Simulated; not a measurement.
# Preparing K2MoO4 (C2/m) as a host crystal, part 3 of 3

Aim: the runs on the perfect crystal K2MoO4 (C2/m) that a defect calculation needs first.

Plane-wave PAW DFT, LDA; relaxation of the host's cell and atoms (the session's first sound run).

So far: Set-up; Host cell relaxation; Primitive cell on a dense mesh; Self-consistent run; Defect free supercell relaxed from its symmetric sites.

### Step 6. Defect free supercell relaxed from displaced atoms

This step: plane-wave PAW DFT, LDA; relaxation of the defect-free supercell from random displacements, a test of the host's stability.

Input file pristine.rattled/input.yaml:

```yaml
crystal:
  lattice:
    - [-3.1447029296, 5.8721782413, 6.6008372017]
    - [8.8760269365, 0.0, 6.6276682717]
    - [12.0207298661, 5.8721782413, 0.0268310701]
  atoms:
    - { symbol: K, position: [0.1368418994, 0.6268160252, 0.3631581006] }
    - { symbol: K, position: [0.1368418994, 0.6268160252, 0.8631581006] }
    - { symbol: K, position: [0.6368418994, 0.1268160252, 0.3631581006] }
    - { symbol: K, position: [0.6368418994, 0.1268160252, 0.8631581006] }
    - { symbol: K, position: [0.3631581006, 0.8731839748, 0.1368418994] }
    - { symbol: K, position: [0.3631581006, 0.8731839748, 0.6368418994] }
    - { symbol: K, position: [0.8631581006, 0.3731839748, 0.1368418994] }
    - { symbol: K, position: [0.8631581006, 0.3731839748, 0.6368418994] }
    - { symbol: K, position: [0.2041227901, 0.0484896533, 0.2958772099] }
    - { symbol: K, position: [0.2041227901, 0.0484896533, 0.7958772099] }
    - { symbol: K, position: [0.7041227901, 0.5484896533, 0.2958772099] }
    - { symbol: K, position: [0.7041227901, 0.5484896533, 0.7958772099] }
    - { symbol: K, position: [0.2958772099, 0.4515103467, 0.2041227901] }
    - { symbol: K, position: [0.2958772099, 0.4515103467, 0.7041227901] }
    - { symbol: K, position: [0.7958772099, 0.9515103467, 0.2041227901] }
    - { symbol: K, position: [0.7958772099, 0.9515103467, 0.7041227901] }
    - { symbol: Mo, position: [0.4757024841, 0.3006962298, 0.0242975159] }
    - { symbol: Mo, position: [0.4757024841, 0.3006962298, 0.5242975159] }
    - { symbol: Mo, position: [0.9757024841, 0.8006962298, 0.0242975159] }
    - { symbol: Mo, position: [0.9757024841, 0.8006962298, 0.5242975159] }
    - { symbol: Mo, position: [0.0242975159, 0.1993037702, 0.4757024841] }
    - { symbol: Mo, position: [0.0242975159, 0.1993037702, 0.9757024841] }
    - { symbol: Mo, position: [0.5242975159, 0.6993037702, 0.4757024841] }
    - { symbol: Mo, position: [0.5242975159, 0.6993037702, 0.9757024841] }
    - { symbol: O, position: [0.413678246, 0.5165380958, 0.3420915068] }
    - { symbol: O, position: [0.413678246, 0.5165380958, 0.8420915068] }
    - { symbol: O, position: [0.913678246, 0.0165380958, 0.3420915068] }
    - { symbol: O, position: [0.913678246, 0.0165380958, 0.8420915068] }
    - { symbol: O, position: [0.3420915068, 0.7276921514, 0.413678246] }
    - { symbol: O, position: [0.3420915068, 0.7276921514, 0.913678246] }
    - { symbol: O, position: [0.8420915068, 0.2276921514, 0.413678246] }
    - { symbol: O, position: [0.8420915068, 0.2276921514, 0.913678246] }
    - { symbol: O, position: [0.086321754, 0.9834619042, 0.1579084932] }
    - { symbol: O, position: [0.086321754, 0.9834619042, 0.6579084932] }
    - { symbol: O, position: [0.586321754, 0.4834619042, 0.1579084932] }
    - { symbol: O, position: [0.586321754, 0.4834619042, 0.6579084932] }
    - { symbol: O, position: [0.1579084932, 0.7723078486, 0.086321754] }
    - { symbol: O, position: [0.1579084932, 0.7723078486, 0.586321754] }
    - { symbol: O, position: [0.6579084932, 0.2723078486, 0.086321754] }
    - { symbol: O, position: [0.6579084932, 0.2723078486, 0.586321754] }
    - { symbol: O, position: [0.1379533521, 0.2226763681, 0.3620466479] }
    - { symbol: O, position: [0.1379533521, 0.2226763681, 0.8620466479] }
    - { symbol: O, position: [0.6379533521, 0.7226763681, 0.3620466479] }
    - { symbol: O, position: [0.6379533521, 0.7226763681, 0.8620466479] }
    - { symbol: O, position: [0.3620466479, 0.2773236319, 0.1379533521] }
    - { symbol: O, position: [0.3620466479, 0.2773236319, 0.6379533521] }
    - { symbol: O, position: [0.8620466479, 0.7773236319, 0.1379533521] }
    - { symbol: O, position: [0.8620466479, 0.7773236319, 0.6379533521] }
    - { symbol: O, position: [0.4757073229, 0.1412469454, 0.0242926771] }
    - { symbol: O, position: [0.4757073229, 0.1412469454, 0.5242926771] }
    - { symbol: O, position: [0.9757073229, 0.6412469454, 0.0242926771] }
    - { symbol: O, position: [0.9757073229, 0.6412469454, 0.5242926771] }
    - { symbol: O, position: [0.0242926771, 0.3587530546, 0.4757073229] }
    - { symbol: O, position: [0.0242926771, 0.3587530546, 0.9757073229] }
    - { symbol: O, position: [0.5242926771, 0.8587530546, 0.4757073229] }
    - { symbol: O, position: [0.5242926771, 0.8587530546, 0.9757073229] }
basis:
  ecutwfc: 420
  xc_grid: 2
hamiltonian:
  xc: lda
kpoints:
  mp_grid: { grid: [1, 1, 1] }
scf:
  occupations: { method: fermi_dirac, width: 0.01 }
  max_iter: 80
output:
  forces: true
relax:
  f_tol: 0.01
  max_steps: 120
  random_displacement: { amplitude: 0.08, seed: 57 }
checkpoint:
  write: "../pristine.rattled.run"
  compress: false
  write_wavefunctions: false
  write_every: 100000
```

Started as:

```bash
> dft run input.yaml --threads 4 --pin off --max-ram 7536MiB --backend cpu --events-out ev --progress --plain --runs-dir out
```

Numbers of over 12 decimals in the logs are rounded to 6 here.

The log of the run:

```text
[...]
Crystal: 56 atoms, lattice volume = 932.869 Å³
Basis set: ecut = 420 eV, 18213 PW (Γ), exchange–correlation on 128×150×180 points (8 copies of the dense FFT grid, shifted against one another)
Bands: 280, of which v1, the nominal top of the filled ones, is band 224 counted from 1 (223 counted from 0)
Symmetry: 1 space group operations
k-points: 1
[...]
SCF iter   1: F=—  HF=-80486.149545 eV  |F-HF|=—  |Δ(HF+E_count)|=         —  Δρ=1.44e-2  dr2=1.77e0  ethr=1.77e-3  ⟨swp⟩=6.0  Hψ=1128  notcnv=0  defer=4
[...]
SCF iter  10: F=-80485.719432 eV  HF=-80485.719432 eV  |F-HF|=1.54e-7  |Δ(HF+E_count)|=   3.73e-7  Δρ=6.83e-6  dr2=4.53e-7  ethr=5.58e-10  ⟨swp⟩=2.0  Hψ=903  notcnv=0
SCF 1 converged in 10 iterations: F = -80485.719432 eV  dr2 = 4.53e-7
[...]
relax step   1: F+E_penalty+E_count = -80485.71943158 eV  Δ(F+E_penalty+E_count) = +0.000e0 eV  max|allowed force component| = 6.980e0 eV/Å  Δτ_max = 0.0000 Å  (10 SCF iters, dr2 threshold 2.50e-6 eV, accepted)
[...]
relax step   2: F+E_penalty+E_count = -80488.57371526 eV  Δ(F+E_penalty+E_count) = -2.854e0 eV  max|allowed force component| = 1.220e0 eV/Å  Δτ_max = 0.1941 Å  (8 SCF iters, dr2 threshold 1.00e-4 eV, accepted)
relax step   3: F+E_penalty+E_count = -80489.16023312 eV  Δ(F+E_penalty+E_count) = -5.865e-1 eV  max|allowed force component| = 1.177e-1 eV/Å  Δτ_max = 0.2000 Å  (7 SCF iters, dr2 threshold 9.31e-5 eV, accepted)
relax step   4: F+E_penalty+E_count = -80489.18579829 eV  Δ(F+E_penalty+E_count) = -2.557e-2 eV  max|allowed force component| = 2.267e-2 eV/Å  Δτ_max = 0.0680 Å  (8 SCF iters, dr2 threshold 8.65e-7 eV, accepted)
relax step   5: F+E_penalty+E_count = -80489.18688280 eV  Δ(F+E_penalty+E_count) = -1.085e-3 eV  max|allowed force component| = 2.710e-3 eV/Å  Δτ_max = 0.0216 Å  (8 SCF iters, accepted)
SCF iter   1: F=—  HF=-80489.186479 eV  |F-HF|=—  |Δ(HF+E_count)|=         —  Δρ=5.04e-4  dr2=1.46e-3  ethr=3.02e-6  ⟨swp⟩=3.0  Hψ=559  notcnv=0  defer=49
[...]
SCF iter   8: F=-80489.186990 eV  HF=-80489.186990 eV  |F-HF|=1.00e-8  |Δ(HF+E_count)|=   4.44e-9  Δρ=1.21e-6  dr2=1.53e-8  ethr=2.23e-11  ⟨swp⟩=3.0  Hψ=717  notcnv=0
SCF 6 converged in 8 iterations: F = -80489.186990 eV  dr2 = 1.53e-8
relax step   6: F+E_penalty+E_count = -80489.18699040 eV  Δ(F+E_penalty+E_count) = -1.076e-4 eV  max|allowed force component| = 5.428e-3 eV/Å  Δτ_max = 0.0105 Å  (8 SCF iters, accepted)
SCF converged after 8 iterations
Free energy (F): -80489.186990 eV
[...]
Internal energy: -80489.186990 eV  (E = F + TS)
E sigma→0 (E₀):  -80489.186990 eV
Fermi energy:    6.062050 eV
[...]
--- Forces (eV/Å), atoms counted from 1 ---
  atom   1  K     -0.00011826     0.00062146     0.00069132
  atom   2  K     -0.00177313     0.00051589     0.00035910
  atom   3  K     -0.00049125    -0.00046517    -0.00177250
  atom   4  K      0.00101984    -0.00106131    -0.00061703
  atom   5  K      0.00107705     0.00121399     0.00050126
  atom   6  K     -0.00118973     0.00041687     0.00035387
  atom   7  K      0.00053749    -0.00126479    -0.00078206
  atom   8  K      0.00119634    -0.00123358     0.00076496
  atom   9  K     -0.00188751     0.00174932     0.00050891
  atom  10  K     -0.00092015     0.00054257     0.00090430
  atom  11  K      0.00116494    -0.00076387    -0.00008828
  atom  12  K      0.00019331    -0.00052963    -0.00080426
  atom  13  K     -0.00005108     0.00053495     0.00081284
  atom  14  K      0.00019565     0.00105900     0.00105894
  atom  15  K      0.00189515    -0.00073820    -0.00013553
  atom  16  K      0.00016437    -0.00134716    -0.00120692
  atom  17  Mo    -0.00043894     0.00215174    -0.00432141
  atom  18  Mo    -0.00153804    -0.00011529    -0.00320162
  atom  19  Mo    -0.00092272     0.00027380    -0.00202575
  atom  20  Mo     0.00040088     0.00542761    -0.00434769
  atom  21  Mo     0.00273678    -0.00475884     0.00095053
  atom  22  Mo     0.00039509     0.00128267     0.00163305
  atom  23  Mo     0.00178824     0.00216478     0.00481036
  atom  24  Mo     0.00066912    -0.00203461     0.00379938
  atom  25  O     -0.00068513    -0.00092032     0.00260239
  atom  26  O      0.00092733    -0.00170497     0.00102852
  atom  27  O      0.00017095    -0.00194423     0.00180528
  atom  28  O     -0.00000656    -0.00031845     0.00199647
  atom  29  O     -0.00012623    -0.00067913    -0.00099725
  atom  30  O      0.00068656    -0.00153610    -0.00270122
  atom  31  O     -0.00044680     0.00062746    -0.00024791
  atom  32  O     -0.00108500     0.00042245    -0.00020400
  atom  33  O     -0.00004591    -0.00111227    -0.00062737
  atom  34  O     -0.00008698     0.00024706    -0.00012036
  atom  35  O     -0.00078862     0.00104480    -0.00012773
  atom  36  O      0.00020880     0.00205910    -0.00267811
  atom  37  O      0.00038518    -0.00102452    -0.00229524
  atom  38  O      0.00040279    -0.00060543     0.00086147
  atom  39  O     -0.00053009     0.00055846     0.00219454
  atom  40  O      0.00033273     0.00033636    -0.00003989
[...]
atom  45  O     -0.00038450    -0.00141636     0.00084367
  atom  46  O     -0.00060762     0.00098411    -0.00010383
  atom  47  O     -0.00144042     0.00184878     0.00108601
  atom  48  O     -0.00013690    -0.00210250     0.00103036
  atom  49  O      0.00164899    -0.00121425     0.00153927
  atom  50  O      0.00255241     0.00101396     0.00181098
  atom  51  O      0.00171867     0.00165900     0.00284403
  atom  52  O      0.00049812    -0.00145922     0.00192036
  atom  53  O     -0.00160701     0.00219062    -0.00190501
  atom  54  O     -0.00043183    -0.00101862    -0.00169173
  atom  55  O     -0.00328273    -0.00108153    -0.00204363
  atom  56  O     -0.00211495     0.00164289    -0.00202575
  max |Σ_I F_I| component: 9.18e-6 eV/Å
--- Relaxed structure (6 steps of the walk, 6 accepted, 0 SCFs on fresh bases) ---
  F+E_penalty+E_count = -80489.18699040 eV   max|allowed force component| = 5.428e-3 eV/Å
  atoms:
    - { symbol: K, position: [0.138163, 0.626856, 0.364430] }
    - { symbol: K, position: [0.135808, 0.629215, 0.862103] }
    - { symbol: K, position: [0.635858, 0.129269, 0.362043] }
    - { symbol: K, position: [0.638247, 0.126863, 0.864408] }
    - { symbol: K, position: [0.362621, 0.874677, 0.135192] }
    - { symbol: K, position: [0.365036, 0.872225, 0.637693] }
    - { symbol: K, position: [0.865101, 0.372170, 0.137712] }
    - { symbol: K, position: [0.862639, 0.374575, 0.635290] }
    - { symbol: K, position: [0.204015, 0.050010, 0.294710] }
    - { symbol: K, position: [0.205561, 0.048418, 0.796273] }
    - { symbol: K, position: [0.705634, 0.548370, 0.296268] }
    - { symbol: K, position: [0.704128, 0.549949, 0.794707] }
    - { symbol: K, position: [0.296725, 0.451559, 0.204944] }
    - { symbol: K, position: [0.295225, 0.453023, 0.703463] }
    - { symbol: K, position: [0.795267, 0.952994, 0.203487] }
    - { symbol: K, position: [0.796803, 0.951534, 0.704986] }
    - { symbol: Mo, position: [0.477108, 0.300419, 0.025432] }
    - { symbol: Mo, position: [0.474805, 0.302679, 0.523180] }
    - { symbol: Mo, position: [0.974802, 0.802672, 0.023198] }
    - { symbol: Mo, position: [0.977116, 0.800375, 0.525483] }
    - { symbol: Mo, position: [0.023818, 0.201012, 0.474304] }
    - { symbol: Mo, position: [0.026052, 0.198747, 0.976591] }
    - { symbol: Mo, position: [0.525989, 0.698844, 0.476478] }
    - { symbol: Mo, position: [0.523814, 0.701036, 0.974284] }
    - { symbol: O, position: [0.416337, 0.518791, 0.340763] }
    - { symbol: O, position: [0.411784, 0.515285, 0.843139] }
    - { symbol: O, position: [0.911680, 0.015237, 0.343211] }
    - { symbol: O, position: [0.916364, 0.018763, 0.840758] }
    - { symbol: O, position: [0.343723, 0.731594, 0.411096] }
    - { symbol: O, position: [0.341396, 0.725700, 0.915910] }
    - { symbol: O, position: [0.841394, 0.225607, 0.415989] }
    - { symbol: O, position: [0.843788, 0.231555, 0.911144] }
    - { symbol: O, position: [0.084321, 0.982631, 0.159035] }
    - { symbol: O, position: [0.089205, 0.986134, 0.656584] }
    - { symbol: O, position: [0.589136, 0.486160, 0.156579] }
    - { symbol: O, position: [0.584333, 0.482728, 0.658906] }
    - { symbol: O, position: [0.157088, 0.770080, 0.088433] }
    - { symbol: O, position: [0.159551, 0.775805, 0.583753] }
    - { symbol: O, position: [0.659512, 0.275767, 0.083836] }
    - { symbol: O, position: [0.657093, 0.270045, 0.588440] }
    - { symbol: O, position: [0.134328, 0.226941, 0.357776] }
    - { symbol: O, position: [0.142647, 0.218581, 0.866151] }
    - { symbol: O, position: [0.642519, 0.718715, 0.365979] }
    - { symbol: O, position: [0.634367, 0.726889, 0.857806] }
    - { symbol: O, position: [0.366482, 0.274594, 0.141859] }
    - { symbol: O, position: [0.358384, 0.282657, 0.633806] }
    - { symbol: O, position: [0.858361, 0.782706, 0.133788] }
    - { symbol: O, position: [0.866654, 0.774446, 0.642043] }
    - { symbol: O, position: [0.478772, 0.138430, 0.028156] }
    - { symbol: O, position: [0.472176, 0.144982, 0.521610] }
    - { symbol: O, position: [0.972156, 0.644927, 0.021688] }
    - { symbol: O, position: [0.978731, 0.638344, 0.528264] }
    - { symbol: O, position: [0.022160, 0.363007, 0.471571] }
    - { symbol: O, position: [0.028730, 0.356433, 0.978160] }
    - { symbol: O, position: [0.528667, 0.856525, 0.478064] }
    - { symbol: O, position: [0.522209, 0.863015, 0.971562] }
```

It took 32 s on 4 threads of AMD EPYC 7R43, shared host; peak memory 1.1 GiB.

Relaxation path:

```
step  energy less that of the first step (eV)  largest force component (eV/Å)
   1                                   0.0000                          6.9797
   2                                  -2.8543                          1.2202
   3                                  -3.4408                          0.1177
   4                                  -3.4664                          0.0227
   5                                  -3.4675                          0.0027
   6                                  -3.4676                          0.0054
```

The atoms that moved most (Å, from the sites as typed, ahead of the random displacement, the mean shift of all atoms taken out):

```csv
atom,dx,dy,dz,length
O42,-0.005,0.050,-0.004,0.050
O48,0.006,0.049,0.004,0.050
O43,-0.006,0.048,-0.004,0.049
O41,-0.006,-0.048,-0.003,0.049
O47,0.006,-0.048,0.004,0.048
O44,-0.006,-0.048,-0.004,0.048
O46,0.006,-0.048,0.003,0.048
O45,0.005,0.047,0.004,0.048
```

The relaxation ends 62 meV an atom lower than the displaced start, with a largest force component of 0.0054 eV/Å.

### Step 7. What came out

```json
{
  "primitive cell vectors, lengths": "6.689, 6.689, 7.312 Å",
  "supercell relaxed in its symmetry less the displaced and relaxed one": "0.000 eV",
  "energy an atom at the zone centre alone less that on the dense mesh": "0.001 eV"
}
```

Step 2: The cell shrank by 7.5 % in volume. Step 2: First to last step the energy falls by 0.169 eV, across changes of basis; the largest move, 0.050 Å, is that of O7 and 3 other atoms alike. Step 6: The energy fell by 3.468 eV from the randomly displaced start; against the sites as typed, O42 ends farthest off, by 0.05 Å, once the mean shift is taken out. The displaced cell ends within 0.01 eV of the symmetric one relaxed in its symmetry, so no lower structure shows in this supercell. All at zero temperature.

[Logs are printed without paths, hosts, clocks, repeated set-up lines and the standing remarks that a program may print on its own settings, such as how far it seeks lower states.]

[Hosts, paths, dates, database ids (printed as entryN), source tags and the programs' standing remarks are cut or masked in the printed files.]

[Runs of the host that timed out are not shown.]

[For some hosts the program warned that the k-mesh of the response run may be too coarse for force constants and the static dielectric constant; such warnings are not always shown.]
